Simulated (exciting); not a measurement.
Two BSE runs for the W L₃ edge of WN2, space group P-6m2. Run A: exciting, all-electron LAPW+lo, LDA, exchange and screened direct term (singlet BSE), 5×5×4 shifted k points, 18 conduction bands, |G+q| up to 3 bohr⁻¹ (2 in the exchange term), full RPA screening with nempty = 37, Lorentzian half width 2.49 eV. Run B differs in one setting: k mesh, kernel cutoff, basis, band set, screening or width.

Energy from the Kohn–Sham onset, core level to the lowest empty state found on the meshes used; one zero for both, scaled to A's maximum:

```
E (eV)     A     B
 -12.0  0.05  0.11
 -11.5  0.05  0.12
 -11.0  0.05  0.12
 -10.5  0.06  0.13
 -10.0  0.06  0.14
  -9.5  0.07  0.15
  -9.0  0.08  0.16
  -8.5  0.09  0.17
  -8.0  0.09  0.18
  -7.5  0.10  0.19
  -7.0  0.12  0.20
  -6.5  0.13  0.22
  -6.0  0.15  0.23
  -5.5  0.17  0.25
  -5.0  0.20  0.26
  -4.5  0.23  0.28
  -4.0  0.27  0.30
  -3.5  0.32  0.31
  -3.0  0.39  0.33
  -2.5  0.46  0.35
  -2.0  0.56  0.36
  -1.5  0.67  0.38
  -1.0  0.79  0.39
  -0.5  0.89  0.40
   0.0  0.97  0.41
   0.5  1.00  0.41
   1.0  0.98  0.42
   1.5  0.93  0.42
   2.0  0.85  0.41
   2.5  0.76  0.41
   3.0  0.67  0.40
   3.5  0.59  0.39
   4.0  0.52  0.39
   4.5  0.47  0.37
   5.0  0.42  0.36
   5.5  0.38  0.35
   6.0  0.35  0.34
   6.5  0.33  0.33
   7.0  0.31  0.32
   7.5  0.30  0.31
   8.0  0.29  0.30
   8.5  0.28  0.29
   9.0  0.27  0.28
   9.5  0.27  0.27
  10.0  0.26  0.27
  10.5  0.26  0.26
  11.0  0.25  0.25
  11.5  0.25  0.25
  12.0  0.24  0.24
  12.5  0.23  0.23
  13.0  0.23  0.23
  13.5  0.22  0.22
  14.0  0.21  0.22
  14.5  0.20  0.21
  15.0  0.20  0.21
  15.5  0.19  0.20
  16.0  0.19  0.20
  16.5  0.19  0.19
  17.0  0.18  0.19
  17.5  0.18  0.18
  18.0  0.18  0.18
  18.5  0.18  0.18
  19.0  0.17  0.17
  19.5  0.17  0.17
  20.0  0.16  0.17
  20.5  0.16  0.16
  21.0  0.15  0.16
  21.5  0.15  0.16
  22.0  0.15  0.15
  22.5  0.14  0.15
  23.0  0.14  0.15
  23.5  0.15  0.15
  24.0  0.15  0.14
  24.5  0.15  0.14
  25.0  0.16  0.14
```

Question: Which is the likeliest?

The half width (eV) from 2.49 to 7.47. Against run A the r.m.s. difference is 45 %. The highest maximum lies at 1.3 eV (0.42), against 0.6 eV (1.00). Only the width of each line changes; the area stays. A table step wider than the lines misses their tops. Other settings could leave a like mark; this is the change that was made.

Wall times in the study that this comes from, which may hold more runs than are used here (exciting, LDA, LAPW, WN2, 3 atoms), on shared hosts:

| run | k-mesh | empty bands | hardware | runs | wall time |
| --- | --- | --- | --- | --- | --- |
| SCF | 6×6×4 | – | 2 MPI ranks of Arm Neoverse V1 | 2 | 87 s to 1.8 min each |
| core-level BSE | 5×5×4 | 18 | 2 MPI ranks of Arm Neoverse V1 | 1 | 31 min |
| core-level BSE, from stored matrix elements | 5×5×4 | 18 | 2 threads of Arm Neoverse V1 | 1 | 4.8 min |

Each time is that of one step. Some steps read the files of earlier runs, which need not all be listed here.

[Banner, clock and machine lines of the logs are left out without a mark of their own.]

[Logs are printed without paths, hosts, clocks, repeated set-up lines and the standing remarks that a program may print on its own settings, such as how far it seeks lower states.]

[Hosts, paths, dates, database ids (printed as entryN), source tags and the programs' standing remarks are cut or masked in the printed files.]
